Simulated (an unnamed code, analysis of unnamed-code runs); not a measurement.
## YPO4 (I4_1/amd): the host for defect calculations

Aim: the runs on the perfect crystal YPO4 (I4_1/amd) that a defect calculation needs first.

Calculated with the unnamed code; plane-wave PAW DFT, LDA; relaxation of the host's cell and atoms, in the first sound run; inputs show where later runs differ.

## 1. Starting point

It takes space group I4_1/amd (No. 141, tetragonal). Conventional cell: a = 6.890 Å, b = 6.890 Å, c = 6.024 Å, α = 90.00°, β = 90.00°, γ = 90.00°. Nearest to Y lie 8 O at 2.31 to 2.38 Å. Nearest to P lie 4 O at 1.54 Å. Nearest to O lie 1 P at 1.54 Å and 2 Y at 2.31 to 2.38 Å. Farther neighbours and most contacts between anions are not listed.

## 2. Host cell relaxation

Cell and atoms are relaxed together, until forces and stress fall under their thresholds.

The input, cell/input.yaml:

```yaml
crystal:
  lattice:
    - [-3.4449219, 3.4449219, 3.0118727]
    - [3.4449219, -3.4449219, 3.0118727]
    - [3.4449219, 3.4449219, -3.0118727]
  atoms:
    - { symbol: "Y", position: [0.0, 0.0, 0.0] }
    - { symbol: "Y", position: [0.75, 0.25, 0.5] }
    - { symbol: P, position: [0.25, 0.75, 0.5] }
    - { symbol: P, position: [0.5, 0.5, 0.0] }
    - { symbol: O, position: [0.1664078, 0.34105498, 0.82535282] }
    - { symbol: O, position: [0.09105498, 0.76570216, 0.67464718] }
    - { symbol: O, position: [0.09105498, 0.4164078, 0.32535282] }
    - { symbol: O, position: [0.51570216, 0.34105498, 0.17464718] }
    - { symbol: O, position: [0.65894502, 0.48429784, 0.82535282] }
    - { symbol: O, position: [0.5835922, 0.90894502, 0.67464718] }
    - { symbol: O, position: [0.23429784, 0.90894502, 0.32535282] }
    - { symbol: O, position: [0.65894502, 0.8335922, 0.17464718] }
basis:
  ecutwfc: 420
  xc_grid: 2
hamiltonian:
  xc: lda
kpoints:
  mp_grid: { grid: [6, 6, 6] }
scf:
  occupations: { method: fixed }
  max_iter: 100
relax:
  f_tol: 0.005
  max_steps: 60
  cell: {}
output:
  forces: true
  stress: true
checkpoint:
  write: "../cell.run"
  compress: false
  write_wavefunctions: false
  write_every: 100000
```

Command:

```console
$ dft run input.yaml --threads 4 --pin off --max-ram 7536MiB --backend cpu --events-out ev --progress --plain --runs-dir out
```

Numbers of over 12 decimals in the logs are rounded to 6 here.

What it wrote:

```text
[... repeated set-up lines and file paths are left out, and long positions are rounded to six places ...]
Engine: dft, aarch64-unknown-linux-gnu
Pseudopotentials: kind: paw
Pseudopotential: Y, paw, valence charge 11, recommended cutoff 420 eV (normal), Y.paw
Pseudopotential: P, paw, valence charge 5, recommended cutoff 420 eV (normal), P.paw
Pseudopotential: O, paw, valence charge 6, recommended cutoff 420 eV (normal), O.paw
Functional definition: SPW92
  exchange = slater_x
  correlation = pw_c
Crystal: 12 atoms, lattice volume = 142.973 Å³
Basis set: ecut = 420 eV, 2783 PW (Γ), exchange–correlation on 80×80×80 points (8 copies of the dense FFT grid, shifted against one another)
Bands: 52, of which v1, the nominal top of the filled ones, is band 40 counted from 1 (39 counted from 0)
Symmetry: 16 space group operations
Space group: I41/amd (ITA 141), of the structure as read, at distance tolerance 5.2e-5 Å
k-points: 30 of 216
Non-local potential: Y, projectors of the file, l = 0: 3, l = 1: 2, l = 2: 2, l = 3: 1
Non-local potential: P, projectors of the file, l = 0: 2, l = 1: 2, l = 2: 2
Non-local potential: O, projectors of the file, l = 0: 2, l = 1: 2, l = 2: 1
PAW form: soft (Blöchl's): semilocal exchange-correlation on the pseudo side does not see the compensation charge
PAW frozen core: Y, regenerated for the run's functional, and the local potential with it (the file was generated under x = pbe(κ = 0.804, μ = 0.219515), c = pbe(β = 0.066725))
PAW frozen core: P, regenerated for the run's functional, and the local potential with it (the file was generated under x = pbe(κ = 0.804, μ = 0.219515), c = pbe(β = 0.066725))
PAW frozen core: O, regenerated for the run's functional, and the local potential with it (the file was generated under x = pbe(κ = 0.804, μ = 0.219515), c = pbe(β = 0.066725))
PAW one-centre angular grid: Y, 590 points (default); XC on 64 Gauss nodes
PAW one-centre angular grid: P, 110 points (default); XC on 64 Gauss nodes
PAW one-centre angular grid: O, 110 points (default); XC on 64 Gauss nodes
Initial density: superposition of atomic densities (neutral atoms: chi_scale 0, normalization atom), corrected by the library's trained network
Initial wavefunctions: pseudopotential atomic-orbital guess
Functional: x = slater, c = lda
SCF iter   1: F=—  HF=-13402.807918 eV  |F-HF|=—  |Δ(HF+E_count)|=         —  Δρ=1.54e-2  dr2=2.89e-1  ethr=1.77e-3  ⟨swp⟩=5.1  Hψ=6396  notcnv=0  defer=255
preconditioner: auto → Resta (q_TF=auto, 2.477 Å⁻¹)  ε∞=3.7  [insulator: Δε(μ)=5.557 eV  Ē_g=16.455 eV  n_scr=42 (ndim 8)  ℏωp=27.1 eV  f_vac=0.038  ε∞_Penn≈3.7]
SCF iter   2: F=—  HF=-13402.730326 eV  |F-HF|=—  |Δ(HF+E_count)|=   7.76e-2  Δρ=4.12e-3  dr2=9.03e-3  ethr=3.61e-4  ⟨swp⟩=2.2  Hψ=2601  notcnv=0  defer=297
SCF iter   3: F=—  HF=-13402.728576 eV  |F-HF|=—  |Δ(HF+E_count)|=   1.75e-3  Δρ=2.03e-3  dr2=3.24e-3  ethr=1.13e-5  ⟨swp⟩=3.0  Hψ=2052  notcnv=0  defer=210
automatic band count: iteration 3 solves 49 bands in place of 52: the levels show a gap, and the empty bands left out lie too high to hold charge; the band table lists the bands solved (type scf.n_extra_bands for more)
SCF iter   4: F=—  HF=-13402.727786 eV  |F-HF|=—  |Δ(HF+E_count)|=   7.90e-4  Δρ=1.81e-4  dr2=4.29e-5  ethr=4.05e-6  ⟨swp⟩=2.1  Hψ=2233  notcnv=0  defer=209
SCF iter   5: F=—  HF=-13402.727795 eV  |F-HF|=—  |Δ(HF+E_count)|=   9.65e-6  Δρ=4.22e-5  dr2=3.37e-6  ethr=5.36e-8  ⟨swp⟩=2.6  Hψ=2781  notcnv=0  defer=203
SCF iter   6: F=—  HF=-13402.727796 eV  |F-HF|=—  |Δ(HF+E_count)|=   2.10e-7  Δρ=9.00e-6  dr2=1.24e-7  ethr=4.21e-9  ⟨swp⟩=2.0  Hψ=2125  notcnv=0  defer=199
SCF iter   7: F=-13402.727796 eV  HF=-13402.727796 eV  |F-HF|=5.06e-10  |Δ(HF+E_count)|=   2.06e-8  Δρ=1.95e-6  dr2=5.02e-9  ethr=1.25e-10  ⟨swp⟩=4.2  Hψ=4715  notcnv=0
SCF 1 converged in 7 iterations: F = -13402.727796 eV  dr2 = 5.02e-9
  greatest PAW one-centre occupation: 0.993 electrons in one spin orbital (limit 2), on the Y atom at site 1 (counted from 0), in its partial waves of l = 0
relax step   1: F+E_penalty+E_count = -13402.72779554 eV  Δ(F+E_penalty+E_count) = +0.000e0 eV  max|allowed force component| = 3.032e-1 eV/Å  Δτ_max = 0.0000 Å  P = -4.253 GPa  Ω = 142.973 Å³  (7 SCF iters, dr2 threshold 1.00e-7 eV, accepted)
[... the SCF cycles and remarks between the steps are left out from here to the last step ...]
relax step   2: F+E_penalty+E_count = -13402.81749197 eV  Δ(F+E_penalty+E_count) = -8.970e-2 eV  max|allowed force component| = 1.777e-1 eV/Å  Δτ_max = 0.0264 Å  P = +2.934 GPa  Ω = 135.977 Å³  energy of the carried Pulay correction = +4.009e-2 eV  (6 SCF iters, dr2 threshold 1.20e-6 eV, accepted)
relax step   3: F+E_penalty+E_count = -13402.83732774 eV  Δ(F+E_penalty+E_count) = -1.984e-2 eV  max|allowed force component| = 2.694e-2 eV/Å  Δτ_max = 0.0107 Å  P = -0.174 GPa  Ω = 138.706 Å³  energy of the carried Pulay correction = +2.422e-2 eV  (6 SCF iters, dr2 threshold 1.20e-6 eV, accepted)
relax step   4: F+E_penalty+E_count = -13402.83862770 eV  Δ(F+E_penalty+E_count) = -1.300e-3 eV  max|allowed force component| = 1.484e-2 eV/Å  Δτ_max = 0.0005 Å  P = -0.011 GPa  Ω = 138.540 Å³  energy of the carried Pulay correction = +2.517e-2 eV  (4 SCF iters, dr2 threshold 2.67e-7 eV, accepted)
relax step   5: F+E_penalty+E_count = -13402.83623118 eV  Δ(F+E_penalty+E_count) = +2.397e-3 eV  max|allowed force component| = 1.224e-1 eV/Å  Δτ_max = 0.0058 Å  P = -0.369 GPa  Ω = 138.596 Å³  energy of the carried Pulay correction = +2.485e-2 eV  (5 SCF iters, dr2 threshold 6.63e-8 eV, rejected (line search))
relax step   6: F+E_penalty+E_count = -13402.83891346 eV  Δ(F+E_penalty+E_count) = -2.858e-4 eV  max|allowed force component| = 8.685e-4 eV/Å  Δτ_max = 0.0009 Å  P = +0.009 GPa  Ω = 138.512 Å³  energy of the carried Pulay correction = +2.534e-2 eV  (7 SCF iters, accepted)
relax step   7: F+E_penalty+E_count = -13402.81720315 eV  Δ(F+E_penalty+E_count) = +2.171e-2 eV  max|allowed force component| = 1.640e-3 eV/Å  Δτ_max = 0.0000 Å  P = -0.258 GPa  Ω = 138.512 Å³  stress off target by 2.65e-1 GPa  SCF on the basis re-selected at this cell (its energy is not comparable with the rows above)  (5 SCF iters)
relax step   8: F+E_penalty+E_count = -13402.81851385 eV  Δ(F+E_penalty+E_count) = -1.311e-3 eV  max|allowed force component| = 2.606e-3 eV/Å  Δτ_max = 0.0004 Å  P = -0.007 GPa  Ω = 138.313 Å³  energy of the carried Pulay correction = +1.145e-3 eV  (5 SCF iters, dr2 threshold 1.75e-7 eV, accepted)
iter 1 solved again at ethr=8.95e-8 eV; its pass at ethr=3.10e-3 eV (dr2=7.16e-5 eV) is discarded
SCF iter   1: F=—  HF=-13402.817603 eV  |F-HF|=—  |Δ(HF+E_count)|=         —  Δρ=1.27e-5  dr2=3.61e-8  ethr=8.95e-8  ⟨swp⟩=3.6  Hψ=10489  notcnv=0  defer=300
SCF iter   2: F=—  HF=-13402.817604 eV  |F-HF|=—  |Δ(HF+E_count)|=   3.53e-7  Δρ=5.88e-6  dr2=9.77e-9  ethr=4.51e-11  ⟨swp⟩=3.1  Hψ=2981  notcnv=0  defer=298
SCF iter   3: F=—  HF=-13402.817604 eV  |F-HF|=—  |Δ(HF+E_count)|=   1.43e-9  Δρ=1.96e-6  dr2=1.21e-9  ethr=1.22e-11  ⟨swp⟩=2.4  Hψ=2145  notcnv=0  defer=298
SCF iter   4: F=-13402.817604 eV  HF=-13402.817604 eV  |F-HF|=7.28e-12  |Δ(HF+E_count)|=  2.40e-10  Δρ=2.02e-7  dr2=8.46e-11  ethr=1.00e-12  ⟨swp⟩=3.0  Hψ=6136  notcnv=0
SCF 9 converged in 4 iterations: F = -13402.817604 eV  dr2 = 8.46e-11
relax step   9: F+E_penalty+E_count = -13402.81760356 eV  Δ(F+E_penalty+E_count) = +9.103e-4 eV  max|allowed force component| = 2.586e-3 eV/Å  Δτ_max = 0.0000 Å  P = -0.014 GPa  Ω = 138.313 Å³  stress off target by 1.48e-2 GPa  SCF on the basis re-selected at this cell (its energy is not comparable with the rows above)  (4 SCF iters)
basis re-selected at this cell: Δ(F+E_penalty+E_count) = +9.103e-4 eV, ΔP = -0.007 GPa vs the last step (what re-selecting the basis moved, of the pressure what is left beyond the Pulay correction that the steps carried, after the strain that the cell walked [...]
SCF converged after 4 iterations
Free energy (F): -13402.817604 eV
Harris-Foulkes:  -13402.817604 eV  (|F-HF|=7.28e-12)
Internal energy: -13402.817604 eV  (E = F + TS)
E sigma→0 (E₀):  -13402.817604 eV
Fermi energy:    6.821594 eV
--- Per-component energies (eV) ---
  E_band       = -283.331514
  E_kinetic    = 2190.000031
  E_local      = -4173.880339  (includes V_loc(G=0)·N_el)
  E_nonlocal   = 571.277655
  E_hartree    = 1419.417552
  E_xc         = -1056.780650
  E_vxc        = -1279.198264  (∫ρ·V_xc dr)
  E_paw        = -7711.154398  (= ΣΔE_a)
  E_vpaw       = -430.386001  (= ΣTr[D̂ρ^β])
  E_aug_tail   = 0.020617  (compensation charges beyond the density's cutoff)
  E_ewald      = -4643.387319
  E_core_change = 1.669246  (= ΣΔE_core)
  E_smearing   = -0.000000  (= −TS)
  E_closure    = -0.000000  (closes the sum)
  Σ components = -13402.817604   (vs F -13402.817604, Δ=0.00e0)
--- Forces (eV/Å), atoms counted from 1 ---
  atom   1  Y      0.00000000    -0.00000000     0.00000000
  atom   2  Y      0.00000000     0.00000000     0.00000000
  atom   3  P      0.00000000     0.00000000     0.00000000
  atom   4  P     -0.00000000     0.00000000     0.00000000
  atom   5  O     -0.00000000    -0.00258645    -0.00141202
  atom   6  O      0.00258645    -0.00000000    -0.00141202
  atom   7  O     -0.00258645    -0.00000000    -0.00141202
  atom   8  O      0.00000000     0.00258645    -0.00141202
  atom   9  O     -0.00258645     0.00000000     0.00141202
  atom  10  O      0.00000000     0.00258645     0.00141202
  atom  11  O      0.00000000    -0.00258645     0.00141202
  atom  12  O      0.00258645    -0.00000000     0.00141202
  max |Σ_I F_I| component: 9.32e-18 eV/Å
--- Stress (GPa, compression-positive) ---
       -0.014785      -0.000000       0.000000
       -0.000000      -0.014785       0.000000
        0.000000       0.000000      -0.012735
  P = ⅓ Tr σ = -0.0141 GPa (-0.141 kbar)
--- Relaxed structure (7 steps of the walk, 6 accepted, 2 SCFs on fresh bases) ---
  F+E_penalty+E_count = -13402.81760356 eV   max|allowed force component| = 2.586e-3 eV/Å   (the final SCF, on the basis selected at the relaxed cell)
  cell:  # Å, volume = 138.3127 Å³
    - [-3.406002, 3.406002, 2.980660]
    - [3.406002, -3.406002, 2.980660]
    - [3.406002, 3.406002, -2.980660]
  atoms:
    - { symbol: Y, position: [0, 0, 0] }
    - { symbol: Y, position: [0.750000, 0.25, 0.5] }
    - { symbol: P, position: [0.25, 0.750000, 0.5] }
    - { symbol: P, position: [0.500000, 0.500000, 0] }
    - { symbol: O, position: [0.162692, 0.338920, 0.823772] }
    - { symbol: O, position: [0.088920, 0.765148, 0.676228] }
    - { symbol: O, position: [0.088920, 0.412692, 0.323772] }
    - { symbol: O, position: [0.515148, 0.338920, 0.176228] }
    - { symbol: O, position: [0.661080, 0.484852, 0.823772] }
    - { symbol: O, position: [0.587308, 0.911080, 0.676228] }
    - { symbol: O, position: [0.234852, 0.911080, 0.323772] }
    - { symbol: O, position: [0.661080, 0.837308, 0.176228] }
```

Elapsed: 26 s, on 4 threads of Arm Neoverse V1, shared host; peak memory 0.58 GiB; 99 s of CPU time.

Relaxation path:

| step | energy less that of the first step (eV) | largest force component (eV/Å) | pressure (GPa) | volume (Å³) |
| --- | --- | --- | --- | --- |
| 1 | 0.0000 | 0.3032 | -4.25 | 142.97 |
| 2 | -0.0897 | 0.1777 | 2.93 | 135.98 |
| 3 | -0.1095 | 0.0269 | -0.17 | 138.71 |
| 4 | -0.1108 | 0.0148 | -0.01 | 138.54 |
| 5 | -0.1084 | 0.1224 | -0.37 | 138.60 |
| 6 | -0.1111 | 0.0009 | 0.01 | 138.51 |
| 7 | -0.0894 | 0.0016 | -0.26 | 138.51 |
| 8 | -0.0907 | 0.0026 | -0.01 | 138.31 |
| 9* | -0.0898 | 0.0026 | -0.01 | 138.31 |

Relaxation steps marked * repeat the geometry before them on a plane-wave basis chosen anew for their cell, so energy and pressure can jump there. The log counts 2 steps on a newly chosen plane-wave basis, not all of them marked here; energy and pressure can jump at such steps. Relaxation step 5 was tried and not accepted.

The run keeps the 16 symmetry operations that it works with, so distortions that break them were not tested.

```
conventional cell, symmetrised  before  after  change
                         a (Å)   6.890  6.812  -1.1 %
                         b (Å)   6.890  6.812  -1.1 %
                         c (Å)   6.024  5.961  -1.0 %
              volume (Å³/atom)   11.91  11.53  -3.3 %
```

The atoms that moved most (Å, as changes of fractional coordinates times the final cell):

```csv
atom,dx,dy,dz,length
O6,0.011,0.000,-0.013,0.017
O8,0.000,0.011,-0.013,0.017
O11,0.000,-0.011,0.013,0.017
O9,-0.011,0.000,0.013,0.017
O7,-0.011,0.000,-0.013,0.017
O5,0.000,-0.011,-0.013,0.017
O10,0.000,0.011,0.013,0.017
O12,0.011,0.000,0.013,0.017
```

Numbers from this step:

```yaml
pressure: -0.01410 GPa
```

The relaxation ends with a largest force component of 0.0026 eV/Å and a pressure of -0.01 GPa.

(Part 1 of 2 ends here.)

[Logs are printed without paths, hosts, clocks, repeated set-up lines and the standing remarks that a program may print on its own settings, such as how far it seeks lower states.]

[Hosts, paths, dates, database ids (printed as entryN), source tags and the programs' standing remarks are cut or masked in the printed files.]

[Runs of the host that timed out are not shown.]

[For some hosts the program warned that the k-mesh of the response run may be too coarse for force constants and the static dielectric constant; such warnings are not always shown.]
